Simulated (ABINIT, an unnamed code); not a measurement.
## TlBr (Pm-3m): a worked LO-TO splitting

How high does the longitudinal optical mode of TlBr (Pm-3m) lie, given the transverse one, the Born charge and ε∞?

Calculated with ABINIT 10.8.3; DFT LDA, scalar-relativistic, plane waves, PseudoDojo norm-conserving pseudopotentials.

**1. Set-up**

The structure is cubic, space group Pm-3m (No. 221). Conventional cell: a = 3.839 Å, b = 3.839 Å, c = 3.839 Å, α = 90.00°, β = 90.00°, γ = 90.00°. Nearest to Tl lie 8 Br at 3.32 Å. Nearest to Br lie 8 Tl at 3.32 Å. Farther neighbours and most contacts between anions are not listed.

This is the cell after its relaxation at this level of theory, not the database cell from which that began.

**2. What the response run gave**

A linear-response run on the relaxed cell, with the response to an electric field; only its zone-centre results are used. Cutoff 27 Ha, k mesh 6×6×6 with shifts.

Numbers of over 12 decimals in the logs are rounded to 6 here.

What it wrote:

```text
[banners, grids, parts of the stress and lines that vanish by symmetry left out]
- input  file    -> dfpt_gamma.abi
- output file    -> dfpt_gamma.abo
- root for input  files -> dfpt_gammai
[...]
DATASET    1 : space group Pm -3 m (#221); Bravais cP (primitive cubic)
[...]
nfft =       46656          nkpt =         108
[...]
DATASET    2 : space group Pm -3 m (#221); Bravais cP (primitive cubic)
[...]
nfft =       46656          nkpt =         108
[...]
== DATASET  1 ==================================================================
[...]
cutoff_energies: {ecut:  27.0, pawecutdg:  -1.0, }
[...]
- 35.00000   7.00000  180309                  znucl, zion, pspdat
[...]
Perturbation : derivative vs k along direction   1
[...]
-ETOT  1  -27.438410323114     -2.744E+01 1.283E-01 0.000E+00
 ETOT  2  -27.495982836077     -5.757E-02 3.544E-03 0.000E+00
 ETOT  3  -27.496581086374     -5.983E-04 5.434E-05 0.000E+00
 ETOT  4  -27.496592990535     -1.190E-05 2.115E-06 0.000E+00
 ETOT  5  -27.496593298867     -3.083E-07 5.541E-08 0.000E+00
[...]
At SCF step   15   max residual=  9.92E-21 < tolwfr=  1.00E-20 =>converged.
[...]
Perturbation : derivative vs k along direction   2
[...]
-ETOT  1  -27.438146376262     -2.744E+01 1.283E-01 0.000E+00
[...]
At SCF step   15   max residual=  9.92E-21 < tolwfr=  1.00E-20 =>converged.
[...]
Perturbation : derivative vs k along direction   3
[...]
-ETOT  1  -27.438410215243     -2.744E+01 1.283E-01 0.000E+00
[...]
At SCF step   15   max residual=  9.92E-21 < tolwfr=  1.00E-20 =>converged.
[...]
1        1       1.3884195354    0.0000000000
     1        2       0.0000000000    0.0000000000
     1        3       0.0000000000    0.0000000000
     2        1       0.0000000000    0.0000000000
     2        2       1.3884195354   -0.0000000000
     2        3       0.0000000000    0.0000000000
     3        1       0.0000000000    0.0000000000
     3        2       0.0000000000    0.0000000000
     3        3       1.3884195353   -0.0000000000
[...]
== DATASET  2 ==================================================================
[...]
cutoff_energies: {ecut:  27.0, pawecutdg:  -1.0, }
[...]
Perturbation : displacement of atom   1   along direction   1
[...]
-ETOT  1   3.850710     -8.202E+03 1.515E+01 1.623E+01
[...]
At SCF step   10       vres2   =  9.75E-11 < tolvrs=  1.00E-10 =>converged.
[...]
Perturbation : displacement of atom   2   along direction   1
[...]
-ETOT  1  0.677851     -4.503E+02 2.220E+00 8.751E+01
[...]
At SCF step   10       vres2   =  1.90E-12 < tolvrs=  1.00E-10 =>converged.
[...]
Perturbation : homogeneous electric field along direction   1
[...]
-ETOT  1  -111.92483332817     -1.119E+02 9.258E+00 3.495E+04
[...]
ETOT  9  -139.59224560609     -4.950E-10 2.078E-10 5.625E-09
 ETOT 10  -139.59224560611     -2.044E-11 7.711E-12 9.740E-11
 At SCF step   10       vres2   =  9.74E-11 < tolvrs=  1.00E-10 =>converged.
[...]
Dielectric tensor, in cartesian coordinates,
[...]
1    4   1    4         7.1249599320        -0.0000000000
   1    4   2    4        -0.0000000000        -0.0000000000
   1    4   3    4        -0.0000000000        -0.0000000000
   2    4   1    4        -0.0000000000        -0.0000000000
   2    4   2    4         7.1249599320        -0.0000000000
   2    4   3    4        -0.0000000000        -0.0000000000
   3    4   1    4        -0.0000000000        -0.0000000000
   3    4   2    4        -0.0000000000        -0.0000000000
   3    4   3    4         7.1249599320        -0.0000000000
  Effective charges, in cartesian coordinates,
[...]
1    1   1    4         2.2326630608         0.0000000000
   2    1   1    4         0.0000000000         0.0000000000
   3    1   1    4         0.0000000000         0.0000000000
   1    2   1    4        -2.2310557545         0.0000000000
   2    2   1    4         0.0000000000         0.0000000000
[...]
Effective charges, in cartesian coordinates,
[...]
2    4   1    2         0.0000000000         0.0000000000
   3    4   1    2         0.0000000000         0.0000000000
   1    4   2    2         0.0000000000         0.0000000000
   2    4   2    2        -2.2310553344         0.0000000000
   3    4   2    2         0.0000000000         0.0000000000
   1    4   3    2         0.0000000000         0.0000000000
   2    4   3    2         0.0000000000         0.0000000000
   3    4   3    2        -2.2310553344         0.0000000000
  Phonon wavevector (reduced coordinates) :  0.00000  0.00000  0.00000
 Phonon energies in Hartree :
[...]
Phonon frequencies in cm-1    :
-  2.311052E-01  2.311055E-01  2.311060E-01  4.794328E+01  4.794328E+01
-  4.794328E+01
  Phonon at Gamma, with non-analyticity in the
[...]
Phonon energies in Hartree :
[...]
Phonon frequencies in cm-1    :
-  2.311052E-01  2.311055E-01  2.315246E-01  4.794328E+01  4.794328E+01
-  1.134908E+02
  Phonon at Gamma, with non-analyticity in the
[...]
Phonon energies in Hartree :
[...]
Phonon frequencies in cm-1    :
-  2.311052E-01  2.311060E-01  2.315240E-01  4.794328E+01  4.794328E+01
-  1.134908E+02
  Phonon at Gamma, with non-analyticity in the
[...]
Phonon energies in Hartree :
[...]
Phonon frequencies in cm-1    :
-  2.311055E-01  2.311060E-01  2.315238E-01  4.794328E+01  4.794328E+01
-  1.134908E+02
[...]
fcart2     0.0000000000E+00  0.0000000000E+00  0.0000000000E+00
           strten2     0.0000000000E+00  0.0000000000E+00  0.0000000000E+00
================================================================================
```

```
                       quantity    value
             cell volume Ω (Å³)   56.575
                 mass of Tl (u)  204.380
                 mass of Br (u)   79.904
     Born charge of Tl, raw (e)    2.233
     Born charge of Br, raw (e)   -2.231
                             ε∞    7.125
ω(TO) after the sum rule (cm⁻¹)     47.9
```

**3. The calculation**

The charges must sum to zero over the cell; taking off their mean, 0.001 e, leaves Z* = 2.232 e on Tl. In the polar mode Tl moves against Br, so the reduced mass is μ = 204.38 × 79.90 / 284.28 = 57.445 u.

A longitudinal wave builds up a field that adds to the restoring force: ω(LO)² = ω(TO)² + 4π Z*² / (μ Ω ε∞), in Hartree atomic units. With μ = 104716 electron masses and Ω = 381.79 bohr³ the second term is 2.1975e-07 Ha², or 10585 cm⁻² (1 Ha = 219474.6 cm⁻¹).

So ω(LO) = √(2298 + 10585) = 113.5 cm⁻¹, and by the Lyddane-Sachs-Teller relation ε₀ = ε∞ (ω(LO)/ω(TO))² = 39.94.

**4. Check against the program**

The analysis program adds the same non-analytic term to the full matrix.

What it wrote:

```text
[banners, grids, parts of the stress and lines that vanish by symmetry left out]
-outvars_anaddb: echo values of input variables ----------------------

 Flags :
[...]
Dielectric Tensor and Effective Charges
[...]
Effective charge tensors after
[...]
Phonon wavevector (reduced coordinates) :  0.00000  0.00000  0.00000
 Phonon energies in Hartree :
[...]
Phonon energies in meV     :
-  0.000000E+00  0.000000E+00  0.000000E+00  5.944150E+00  5.944150E+00
-  5.944150E+00
 Phonon frequencies in cm-1    :
-  0.000000E+00  0.000000E+00  0.000000E+00  4.794281E+01  4.794281E+01
-  4.794281E+01
 Phonon frequencies in Thz     :
-  0.000000E+00  0.000000E+00  0.000000E+00  1.437289E+00  1.437289E+00
-  1.437289E+00
 Phonon energies in Kelvin  :
-  0.000000E+00  0.000000E+00  0.000000E+00  6.897900E+01  6.897900E+01
-  6.897900E+01
[...]
-  1  0.00000000E+00  0.00000000E+00  1.38912469E-03
-     0.00000000E+00  0.00000000E+00  0.00000000E+00
-  2  0.00000000E+00  0.00000000E+00  1.38912457E-03
-     0.00000000E+00  0.00000000E+00  0.00000000E+00
[...]
-  1  0.00000000E+00  1.38912469E-03  0.00000000E+00
-     0.00000000E+00  0.00000000E+00  0.00000000E+00
-  2  0.00000000E+00  1.38912457E-03  0.00000000E+00
-     0.00000000E+00  0.00000000E+00  0.00000000E+00
[...]
-  1  1.38912469E-03  0.00000000E+00  0.00000000E+00
-     0.00000000E+00  0.00000000E+00  0.00000000E+00
-  2  1.38912457E-03  0.00000000E+00  0.00000000E+00
-     0.00000000E+00  0.00000000E+00  0.00000000E+00
[...]
-  1  0.00000000E+00  0.00000000E+00  8.68565848E-04
-     0.00000000E+00  0.00000000E+00  0.00000000E+00
-  2  0.00000000E+00  0.00000000E+00 -2.22167063E-03
-     0.00000000E+00  0.00000000E+00  0.00000000E+00
[...]
-  1  0.00000000E+00  8.68565848E-04  0.00000000E+00
-     0.00000000E+00  0.00000000E+00  0.00000000E+00
-  2  0.00000000E+00 -2.22167063E-03  0.00000000E+00
-     0.00000000E+00  0.00000000E+00  0.00000000E+00
[...]
-  1  8.68565848E-04  0.00000000E+00  0.00000000E+00
-     0.00000000E+00  0.00000000E+00  0.00000000E+00
-  2 -2.22167063E-03  0.00000000E+00  0.00000000E+00
-     0.00000000E+00  0.00000000E+00  0.00000000E+00
[...]
-     1          0.000000     0.000000     0.000000     0.000000
-     2          0.000000     0.000000     0.000000     0.000000
-     3          0.000000     0.000000     0.000000     0.000000
-     4          0.000000     0.000000     2.891304     2.891304
-     5         -0.000000     2.891304     0.000000     2.891304
-     6          2.891304     0.000000     0.000000     2.891304
[...]
-   1     Real    0.0000E+00  0.0000E+00  0.0000E+00  0.0000E+00  0.0000E+00  0.0000E+00  0.0000E+00
[...]
-  1.407287E+01
 Phonon frequencies in cm-1    :
-  0.000000E+00  0.000000E+00  0.000000E+00  4.794281E+01  4.794281E+01
-  1.135053E+02
 Phonon frequencies in Thz     :
-  0.000000E+00  0.000000E+00  0.000000E+00  1.437289E+00  1.437289E+00
-  3.402804E+00
 Phonon energies in Kelvin  :
-  0.000000E+00  0.000000E+00  0.000000E+00  6.897900E+01  6.897900E+01
-  1.633088E+02
[...]
-  1  0.00000000E+00  0.00000000E+00  1.38912469E-03
-     0.00000000E+00  0.00000000E+00  0.00000000E+00
-  2  0.00000000E+00  0.00000000E+00  1.38912457E-03
-     0.00000000E+00  0.00000000E+00  0.00000000E+00
[...]
Phonon at Gamma, with non-analyticity in the
[...]
Phonon energies in Hartree :
[...]
Phonon energies in meV     :
-  0.000000E+00  0.000000E+00  0.000000E+00  5.944150E+00  5.944150E+00
-  1.407287E+01
 Phonon frequencies in cm-1    :
-  0.000000E+00  0.000000E+00  0.000000E+00  4.794281E+01  4.794281E+01
-  1.135053E+02
 Phonon frequencies in Thz     :
-  0.000000E+00  0.000000E+00  0.000000E+00  1.437289E+00  1.437289E+00
-  3.402804E+00
 Phonon energies in Kelvin  :
-  0.000000E+00  0.000000E+00  0.000000E+00  6.897900E+01  6.897900E+01
-  1.633088E+02
[...]
Phonon at Gamma, with non-analyticity in the
[...]
Phonon energies in Hartree :
[...]
Phonon energies in meV     :
-  0.000000E+00  0.000000E+00  0.000000E+00  5.944150E+00  5.944150E+00
-  1.407287E+01
 Phonon frequencies in cm-1    :
-  0.000000E+00  0.000000E+00  0.000000E+00  4.794281E+01  4.794281E+01
-  1.135053E+02
 Phonon frequencies in Thz     :
-  0.000000E+00  0.000000E+00  0.000000E+00  1.437289E+00  1.437289E+00
-  3.402804E+00
 Phonon energies in Kelvin  :
-  0.000000E+00  0.000000E+00  0.000000E+00  6.897900E+01  6.897900E+01
-  1.633088E+02
[...]
-  1  0.00000000E+00 -1.38912468E-03  0.00000000E+00
-     0.00000000E+00  0.00000000E+00  0.00000000E+00
-  2  0.00000000E+00 -1.38912459E-03  0.00000000E+00
-     0.00000000E+00  0.00000000E+00  0.00000000E+00
[...]
-  1  1.38912468E-03  0.00000000E+00  0.00000000E+00
-     0.00000000E+00  0.00000000E+00  0.00000000E+00
-  2  1.38912459E-03  0.00000000E+00  0.00000000E+00
-     0.00000000E+00  0.00000000E+00  0.00000000E+00
[...]
-  1  8.88068188E-05  5.64930923E-04 -6.53737741E-04
-     0.00000000E+00  0.00000000E+00  0.00000000E+00
-  2 -2.27155490E-04 -1.44501472E-03  1.67217021E-03
-     0.00000000E+00  0.00000000E+00  0.00000000E+00
[...]
-  1  7.03598681E-04 -4.28708302E-04 -2.74890379E-04
-     0.00000000E+00  0.00000000E+00  0.00000000E+00
-  2 -1.79970756E-03  1.09657621E-03  7.03131355E-04
-     0.00000000E+00  0.00000000E+00  0.00000000E+00
[...]
Direction                     Dielectric constant
[...]
0.00000   0.00000   1.00000     39.93632023
   1.00000   1.00000   1.00000     39.93632023
-
```

```
    quantity  by hand  program
ω(LO) (cm⁻¹)    113.5    113.5
          ε₀    39.94    39.94
```

**5. Outcome**

```
TO mode                    : 47.94 cm⁻¹
LO mode                    : 113.5 cm⁻¹
static dielectric constant : 39.94
```

In words: The LO mode of TlBr (Pm-3m) lies at 114 cm⁻¹, 66 cm⁻¹ above the TO mode; the formula meets the program within 0.1 cm⁻¹, as it must for a cubic crystal with one polar mode. ω(LO)² − ω(TO)² goes with Z*²/ε∞: an error of 5 % in ε∞ would move the LO mode by 2.2 cm⁻¹, and semilocal functionals tend to overestimate ε∞. These are harmonic values at zero temperature, at the volume of this functional, for the structure held cubic; stability elsewhere in the zone is no part of this calculation.

Measured cost of this study's runs, whether or not they are used above (ABINIT, LDA, TlBr, 2 atoms, k-mesh 6×6×6, cutoff 27 Ha), on shared hosts:

| run | hardware | wall time |
| --- | --- | --- |
| single point | 2 MPI ranks of Arm Neoverse N1 | 12 s |
| zone-centre linear response | 2 MPI ranks of Arm Neoverse N1 | 5 min |
| zone-centre analysis | 1 thread of Arm Neoverse N1 | 0.59 s |

Each time is that of one step. Some steps read the files of earlier runs, which need not all be listed here.

[Host names and launcher messages were left out of these logs when they were recorded.]

[Logs are printed without paths, hosts, clocks, repeated set-up lines and the standing remarks that a program may print on its own settings, such as how far it seeks lower states.]

[Hosts, paths, dates, database ids (printed as entryN), source tags and the programs' standing remarks are cut or masked in the printed files.]
